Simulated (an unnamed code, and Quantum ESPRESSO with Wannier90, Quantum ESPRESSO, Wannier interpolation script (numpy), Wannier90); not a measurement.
**VAu4: Hall conductivities by two programs**

The same cell of VAu4 goes through two programs. Which numbers are robust?

Calculated with the unnamed code, and Quantum ESPRESSO with Wannier90; PBE, plane waves, spinors with spin–orbit coupling; Wannier interpolation.

**1. Set-up**

It takes space group I4/m (No. 87, tetragonal). The conventional cell has a = 6.491 Å, b = 6.491 Å, c = 4.030 Å, α = 90.00°, β = 90.00°, γ = 90.00°. Nearest to V lie 12 Au at 2.86 to 2.90 Å. Nearest to Au lie 9 Au at 2.83 to 2.98 Å and 3 V at 2.86 to 2.90 Å. Farther neighbours are not listed.

The cell is taken from the Materials Project. The cell comes from a database of computed structures and need not be a phase that has been made.

**2. Self-consistent run, the unnamed code**

Anomalous and spin Hall currents need spin–orbit coupling here, so the states are spinors from the start. The run fixes the density and the energy scale for the windows of the Wannier step. With the coupling on, the direction of the moments lowers the symmetry and decides which components may be finite. A path through the zone is solved too, as a test for the model.

Starting order: parallel moments, majority spin along (0.00, 0.00, 1.00).

Contents of input.yaml:

```yaml
crystal:
  lattice:
    - [-3.2455251747, 3.2455251747, 2.01502802]
    - [3.2455251747, -3.2455251747, 2.01502802]
    - [3.2455251747, 3.2455251747, -2.01502802]
  atoms:
    - { symbol: V, position: [0.0, 0.0, 0.0], spin: 1.5, spin_axis: [0.0, 0.0, 1.0] }
    - { symbol: Au, position: [0.60341642, 0.20474355, 0.80815997] }
    - { symbol: Au, position: [0.39658358, 0.79525645, 0.19184003] }
    - { symbol: Au, position: [0.20474355, 0.39658358, 0.60132713] }
    - { symbol: Au, position: [0.79525645, 0.60341642, 0.39867287] }
kpoints:
  mp_grid: { grid: [6, 6, 6] }
  band_path:
    path:
      - [0.0, 0.0, 0.0]
      - [-0.5, 0.5, 0.0]
      - [-0.5, 0.5, 0.5]
      - [0.0, 0.0, 0.0]
      - [-0.3463678619, -0.3463678619, 0.3463678619]
      - [-0.6536321381, 0.3463678619, 0.6536321381]
    npoints: 15
scf:
  occupations: { method: fermi_dirac, width: 0.05 }
  n_extra_bands: 43
  max_iter: 120
  lower_state_search: "off"
hamiltonian:
  xc: pbe
  pseudopotentials: { kind: nc_fr }
magnetization:
  noncollinear: true
  spin_orbit: true
basis:
  ecutwfc: 910.0
output:
  write_bands: true
  eigenvalues: true
checkpoint:
  write: ck
```

The run is started by

```bash
dft run input.yaml --threads 8 --pin off --max-ram 16384MiB --backend cpu --events-out ev --progress --plain --runs-dir out
```

Numbers of over 12 decimals in the logs are rounded to 6 here.

What it wrote:

```text
Warning: basis.ecutwfc = 910 eV is below the records' recommended 1142.878222 eV, and the density's cutoff is lower with it unless basis.ecutrho_ratio is high enough to keep the records' density cutoff: compare with a run at a higher cutoff
scf.n_extra_bands = 43 over 89 filled bands (N_el = 89.0): the run solves 132 bands
Engine: dft, aarch64-unknown-linux-gnu
Pseudopotentials: kind: nc_fr
[...]
k-point 0: bands = [... 85 lower, 18.9587, 19.5219, 19.5741, 20.1350, 20.8424, 20.9214, 21.0308, 21.1131, ... 39 higher]
  k-point 1: bands = [... 85 lower, 18.9603, 19.4476, 19.5701, 19.7124, 20.0993, 20.7828, 20.8900, 21.0059, ... 39 higher]
  k-point 2: bands = [... 85 lower, 18.9837, 19.3754, 19.5452, 19.5464, 19.8064, 20.5708, 20.7118, 20.8468, ... 39 higher]
  k-point 35: bands = [... 85 lower, 17.7697, 17.8419, 17.8527, 19.4854, 19.7190, 19.7392, 19.8307, 19.9477, ... 39 higher]
[key lines of the parts left out:]
SCF converged after 17 iterations
Magnetization: |M| = 1.9666 μB,  M = (+0.0000, -0.0000, +1.9666) μB
Free energy (F): -18085.333300 eV
Fermi energy:    19.493460 eV
```

Wall time 3.6 min (8 threads of Arm Neoverse V2, shared host); peak memory 4.6 GiB.

Numbers from this step:

```yaml
fermi_energy: 19.49 eV
magnetization: 1.967 μB
```

The run ends ferromagnetic, in the typed pattern.

The cutoff lies under the one recommended for these potentials, to save time; total energies need not be converged at it.

**3. Wannier functions**

Hall sums need up to millions of k-points, far too many to solve directly. Wannier functions carry the Hamiltonian from a coarse mesh to any point. States in the frozen window are kept exactly on the mesh, and the wide outer window gives the s and p orbitals states to project on.

Trial orbitals: V 4s, V 4p, V 3d, Au 6s, Au 6p and Au 5d (90 spinor functions). The windows are counted from the Fermi energy of the run before: outer to 37.7 eV above it, frozen to 3.0 eV.

input.yaml, the sections that differ from step 2:

```yaml
kpoints:
  mp_grid: { grid: [6, 6, 6] }
checkpoint:
  read: ck
  post_process_only: true
output:
  wannier:
    kmesh: [4, 4, 4]
    projections:
      - { species: V, l: s, shell: 4 }
      - { species: V, l: p, shell: 4 }
      - { species: V, l: d, shell: 3 }
      - { species: Au, l: s, shell: 6 }
      - { species: Au, l: p, shell: 6 }
      - { species: Au, l: d, shell: 5 }
    seedname: w
    disentanglement:
      window: [9.74, 57.15]
      frozen_window: [9.74, 22.49]
      conv_tol: 1.0e-07
      mix: 1.0
    minimise: true
    stability_check: false
    conv_tol: 1.0e-05
    max_iter: 1500
    write_tb: true
    ahc: { kmesh: [12, 12, 12], sigma_tolerance_s_per_cm: 50.0 }
# crystal, scf, hamiltonian, magnetization, basis: as in step 2
```

What it wrote:

```text
[...]
V: the file doesn't list 4p, so it is added from the neutral free atom
Au: the file doesn't list 6p, so it is added from the neutral free atom
[...]
Crystal: 5 atoms, lattice volume = 84.901 Å³
Basis set: ecut = 910 eV, 5297 PW (Γ)
Bands: 132, of which v1, the nominal top of the filled ones, is band 89 counted from 1 (88 counted from 0)
Symmetry: 8 space group operations
[...]
WARN: <dir> 8324 periodic images of 8284 elements of H(R) lie 4.88e-4 to 1.95e-3 Å beyond their element's nearest image, near the 9.77e-4 Å window within which an element is shared among its images; whether they share it moves the interpolated H(k) by 4.4e-2 eV (Frobenius norm, root mean square over the Brillouin zone); at the model's own mesh points H(k) does not change
[key lines of the parts left out:]
Magnetization: |M| = 1.9666 μB,  M = (+0.0000, -0.0000, +1.9666) μB
Free energy (F): -18085.333300 eV
Fermi energy:    19.493460 eV
```

The job ended after 10 min (8 threads; peak memory 7.3 GiB).

This step gave:

* gauge-invariant spread: 70.41 Å²
* total spread: 88.34 Å²
* line searches of the spread: 571
* subspace iterations: 121

The run warns that some states missed the solver's threshold; the test on the path below shows whether that reached the model.

**4. Interpolation on dense meshes**

The Berry curvature peaks sharply where spin–orbit coupling splits states near the Fermi energy, so the sum is repeated on finer meshes, and a temperature smooths the occupation step.

A script picks the subspace from the projections, lowers the spread by a short descent, and takes spin and orbital operators from the orthonormalised projections. Pairs of states closer than 0.02 eV are damped in the spin and orbital sums (the key broadening serves the optics alone). Meshes are rounded to multiples of the Wannier mesh, and the results are averaged over the point group, which imposes its zeros and equalities. The tops of the windows are set anew from the energies on the Wannier mesh. Vectors are given as (σ_yz, σ_zx, σ_xy). The axis is that of the majority spin, which the programs print as a positive magnetization (up less down electrons); the magnetic moment of electrons points against their spin, so papers that count along it give the other sign.

Contents of berry.in:

```
seed = w
model = projections
fermi_energy = 19.49346
temperature = 300
threads = 8
electrons = 49
moments = -0.000 -0.000 1.698  -0.000 -0.000 0.001  -0.000 -0.000 0.001  -0.000 -0.000 0.001  0.000 -0.000 0.001
meshes = 16 16 16  36 36 36  56 56 56
reduce_mesh = true
outer_window = 9.74 57.07
frozen_window = 9.74 22.49
subspace_iterations = 15
spread_steps = 150
start = atomic
broadening = 0.1
plane = -0.5 -0.5 -0.0  1 0 0  0 1 0
plane_points = 61
node_window = 0.2
node_mesh = 10
tight_binding_limit = true
bands_file = bands.tsv
path = 0 0 0  -0.5 0.5 -0  -0.5 0.5 0.5  0 0 0  -0.34636786 -0.34636786 0.34636786  -0.65363214 0.34636786 0.65363214
check_window = 1.5
```

The run is started by

```bash
python berry.py berry.in
```

What it wrote:

```text
Wannier interpolation of Berry-phase quantities

 bands 214, functions 90, k-points 64 (4 4 4), neighbours 12
 states in the outer window: 167 to 173; frozen: 56 to 60
 subspace: Omega_I = 70.7814 A^2 after 15 iterations; least singular value of the projections 7.31e-02; spread descent 150 steps; share on the trial orbitals 0.9887
 total spread 90.5901 A^2
   n      centre (A)                     spread (A^2)
   1   -0.1821   -0.6628   -0.0533     1.1007
   2   -0.6952    0.2104   -0.0547     1.1982
   3    0.0088   -0.0165   -0.5966     1.2071
   4   -0.0185   -0.0194   -0.6247     1.2540
   5    0.6482   -0.1923   -0.0448     1.0759
   6    0.7054   -0.2085   -0.0668     1.1700
[...]
sums are averaged over 8 operations of the point group (0 with time reversal)
 Fermi level of the model for 49 electrons at 300 K: 19.5010 eV (+8 meV from the typed one)

 bands on the path within 1.5 eV of the Fermi level: miss against the run's own, r.m.s. 5.8 meV, largest 47 meV (1392 levels)
 model ready after 303 s

 anomalous Hall conductivity at the Fermi level (S/cm)
   mesh            T = 0: yz          zx          xy    |  T: yz          zx          xy       seconds   points summed
   16   16   16          0.0         0.0     -1236.7  |         0.0         0.0     -1155.1      20.5      4096
   36   36   36          0.0         0.0     -1170.8  |         0.0         0.0     -1147.0      34.6      6720
   56   56   56          0.0         0.0     -1251.2  |         0.0         0.0     -1182.7     109.2     24064
 mesh 16 16 16: spin Hall z:xy x:yz y:zx     455.6     647.1     708.8; orbital     624.7     264.8     940.5; Nernst   0.000   0.000   0.830
 mesh 36 36 36: spin Hall z:xy x:yz y:zx     452.8     642.5     709.3; orbital     619.6     181.7     949.5; Nernst   0.000   0.000   1.115
 mesh 56 56 56: spin Hall z:xy x:yz y:zx     450.8     648.3     716.1; orbital     621.2     192.8     951.5; Nernst   0.000   0.000   0.829
 without the off-diagonal position elements, mesh 36 36 36, at T:         0.0         0.0     -1149.3
 largest part removed by the averaging on the shifted mesh 16 16 16 (noise of model and mesh): ahc 25, shc 128, ohc 136

 at the Fermi level, T = 300 K: states below 49.000, density of states 4.060 /eV a cell
 anomalous Nernst conductivity yz zx xy (A/(m K)):     0.000     0.000     0.829
 plasma energies xx yy zz (eV):    2.908    2.908    3.176
 spin moment of the model (muB):    0.000    0.000    1.978
 orbital moment about the atoms (muB):   0.0000   0.0000   0.0786
 spin Hall conductivity ((hbar/e) S/cm); rows current, columns field
   x         0.0        0.0      335.4
             0.0        0.0      648.3
          -110.1     -716.1        0.0
   y         0.0        0.0     -648.3
             0.0        0.0      335.4
           716.1     -110.1        0.0
   z       -53.5      450.8        0.0
          -450.8      -53.5        0.0
             0.0        0.0      -43.2
 orbital (atom-centred) Hall conductivity ((hbar/e) S/cm); rows current, columns field
   x         0.0        0.0      307.5
             0.0        0.0      192.8
           173.2     -951.5        0.0
   y         0.0        0.0     -192.8
             0.0        0.0      307.5
           951.5      173.2        0.0
   z      -247.2      621.2        0.0
          -621.2     -247.2        0.0
             0.0        0.0     -686.1
[...]
curvature map on 61 x 61 points: largest |Omega| x y z (A^2)      709.4      279.1       93.5

 touching points of neighbouring bands within 0.2 eV: 40 found (64 s; the search isn't exhaustive)
    k (fractional)              lower band  E-EF (eV)  Chern number
  -0.3784   0.4881   0.0306       49       0.189       -1
   0.4032  -0.4028  -0.4066       49      -0.044 line or unresolved
  -0.4485   0.4491   0.3879       49      -0.040 line or unresolved
  -0.2592   0.2589   0.2491       48      -0.130 line or unresolved
   0.1012  -0.1009   0.4983       48       0.076 line or unresolved
   0.4252   0.4202   0.0797       49       0.175 line or unresolved
   0.2226   0.2231   0.2788       50       0.170       +1
  -0.2645  -0.2019  -0.3698       50       0.152 line or unresolved
  -0.0771  -0.0765  -0.4241       49       0.175 line or unresolved
   0.0756   0.0769   0.4238       49       0.177 line or unresolved
  -0.2763  -0.2779  -0.2232       50       0.171       +1
   0.0222  -0.1382   0.4932       49       0.186       +1
  -0.3716   0.3714  -0.0715       48      -0.042 line or unresolved
   0.4431  -0.2389   0.3539       50       0.105       +1
  -0.3234  -0.3232   0.3231       50       0.045       +1
  -0.3800  -0.2525  -0.1183       50       0.151       -1
   0.2516   0.1133   0.3819       50       0.152       -1
  -0.0291   0.1376  -0.4901       49       0.190       -1
   0.2579  -0.2580  -0.2478       48      -0.129 line or unresolved
  -0.4224  -0.4221  -0.0775       49       0.175 line or unresolved
  -0.1094   0.3999   0.0530       49      -0.153       +1
   0.3849   0.2511   0.1149       50       0.152       +1
  -0.4585  -0.3461   0.4674       51       0.112       -1
  -0.1952  -0.4890  -0.1011       50       0.157       +1
  -0.1023   0.1025   0.4351       48      -0.028 line or unresolved
   0.3760  -0.4888  -0.0282       49       0.187       +1
  -0.3467  -0.3460  -0.1557       50       0.160 line or unresolved
  -0.2456   0.2457  -0.2557       48      -0.126 line or unresolved
  -0.1180  -0.2497  -0.2492       50       0.152       +1
   0.2518   0.3808   0.2496       50       0.152       +1
   0.3558   0.4420  -0.2417       50       0.101       -1
   0.3382   0.4687  -0.4565       51       0.110       +1
  -0.4403   0.2320  -0.3487       50       0.105       -1
  -0.0975  -0.2190  -0.4866       50       0.156       -1
   0.2460  -0.2460   0.2560       48      -0.126 line or unresolved
   0.2173   0.0993   0.1913       50       0.158       +1
   0.4856   0.1977   0.2190       50       0.154       -1
  -0.4901  -0.4130   0.1432       49       0.064       -1
  -0.4792   0.4753   0.0894       48       0.153 line or unresolved
   0.4913   0.4109  -0.1423       49       0.063       +1

 done after 606 s
```

Wall time 10 min (8 threads); peak memory 2.5 GiB; 29 min of CPU time.

The model follows the run's bands within 1.5 eV of the Fermi energy to 5.8 meV r.m.s. and 47 meV at worst, inside the 50 and 400 meV that were set as limits.

On the meshes from coarse to fine the Hall conductivity along the spin axis at 300 K reads -1155, -1147 and -1183 S/cm. The last step changes it by about 3 %.

On the meshes from coarse to fine the spin Hall component z:xy at 300 K reads 456, 453 and 451 (hbar/e) S/cm. The last step changes it by under 1 %, so at the Fermi energy the sum has settled for this model.

T = 300 K, mesh [56, 56, 56]. The anomalous Hall conductivity, xy by shift of the Fermi energy, zero at the neutral filling:

```
shift of the Fermi energy (eV)  anomalous Hall conductivity, xy (S/cm)
                         -1.50                                     573
                         -1.40                                     378
                         -1.30                                     140
                         -1.20                                     125
                         -1.10                                     119
                         -1.00                                     101
                         -0.90                                     109
                         -0.80                                    44.4
                         -0.65                                    -113
                         -0.55                                    -309
                         -0.45                                    -324
                         -0.35                                    -575
                         -0.25                                   -1024
                         -0.15                                    -946
                         -0.05                                   -1088
                          0.00                                   -1183
                          0.05                                   -1211
                          0.15                                   -1072
                          0.25                                    -833
                          0.35                                    -281
                          0.45                                    -340
                          0.55                                    -352
                          0.65                                    -277
                          0.80                                    -108
                          0.90                                     143
                          1.00                                     355
                          1.10                                     107
                          1.20                                    -223
                          1.30                                     202
                          1.40                                     948
                          1.50                                     835
```

T = 300 K, mesh [56, 56, 56]. Table of spin Hall conductivity, z:xy by shift of the Fermi energy, zero at the neutral filling:

```
shift of the Fermi energy (eV)  spin Hall conductivity, z:xy ((hbar/e) S/cm)
                         -1.50                                           737
                         -1.40                                           479
                         -1.35                                           382
                         -1.25                                           297
                         -1.20                                           286
                         -1.10                                           272
                         -1.00                                           252
                         -0.95                                           239
                         -0.85                                           220
                         -0.75                                           274
                         -0.70                                           317
                         -0.60                                           354
                         -0.55                                           335
                         -0.45                                           356
                         -0.35                                           451
                         -0.30                                           480
                         -0.20                                           390
                         -0.10                                           405
                         -0.05                                           420
                          0.00                                           451
                          0.05                                           579
                          0.10                                           759
                          0.20                                           714
                          0.30                                           489
                          0.35                                           349
                          0.45                                           236
                          0.55                                           184
                          0.60                                           169
                          0.70                                           176
                          0.75                                           179
                          0.85                                           194
                          0.95                                           204
                          1.00                                           172
                          1.10                                           167
                          1.20                                           253
                          1.25                                           312
                          1.35                                           535
                          1.40                                           622
                          1.50                                           334
```

[end of part 1 of 3]

[Logs and program files are shortened in this print: banners, set-up blocks, solver, clock and traceback lines can be left out without a mark of their own.]

[Logs are printed without paths, hosts, clocks, repeated set-up lines and the standing remarks that a program may print on its own settings, such as how far it seeks lower states.]

[Hosts, paths, dates, database ids (printed as entryN), source tags and the programs' standing remarks are cut or masked in the printed files.]

[Where a cell is said to come from a database of computed structures, the database is the Materials Project.]

[Lattice constants of own cells that a recipe calls measured were typed without a cited source.]

[This study's Quantum ESPRESSO runs used version 7.5.]
